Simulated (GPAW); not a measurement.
Planning a run of GPAW 26.7.0 on MoS2 (P6_3/mmc). The input:

```python
import json
import numpy as np
from gpaw.mpi import world
from gpaw.response.g0w0 import G0W0

gw = G0W0('full.gpw',
    filename='gw',
    kpts=[0, 2],
    bands=(24, 28),
    ecut=120,
    nbands=319,
    integrate_gamma='WS',
    ppa=True)
gw.calculate()
res = {mode: {k: v for k, v in r.items() if k != 'sigma_eskwn'}
       for mode, r in gw.all_results.items()}

if world.rank == 0:
    with open('result.json', 'w') as f:
        json.dump(res, f, default=lambda x: x.tolist())
```

The database entry behind the starting cell differs from later determinations by our own check (about 0.3 % long), so it need not match the best structure at ambient conditions.

```sh
mpirun -n 4 gpaw python run.py
```

The stored states that it reads are on a 3×3×1 mesh. Symmetry: P6_3/mmc, No. 194, hexagonal system. The conventional cell has a = 3.169 Å, b = 3.169 Å, c = 12.324 Å, α = 90.00°, β = 90.00°, γ = 120.00°. Nearest to Mo lie 6 S at 2.41 Å. Nearest to S lie 3 Mo at 2.41 Å. Farther neighbours and most contacts between anions are not listed.

Q: How long will it take on 4 MPI ranks of Arm Neoverse V2, shared host, and how much memory?

It took 29 s; on shared hardware allow 14 s to 58 s. Peak host memory was 1.5 GiB.

The screening grows as filled bands × empty bands × pairs of k points, times the square of the screening basis for the matrix.

[Paths, hosts, dates, memory and timing lines, banners, echoed tables and standing remarks are left out of the program output.]

[Logs are printed without paths, hosts, clocks, repeated set-up lines and the standing remarks that a program may print on its own settings, such as how far it seeks lower states.]

[Runs of the session that timed out or met a known fault of the program may be left out.]

[Hosts, paths, dates, database ids (printed as entryN), source tags and the programs' standing remarks are cut or masked in the printed files.]
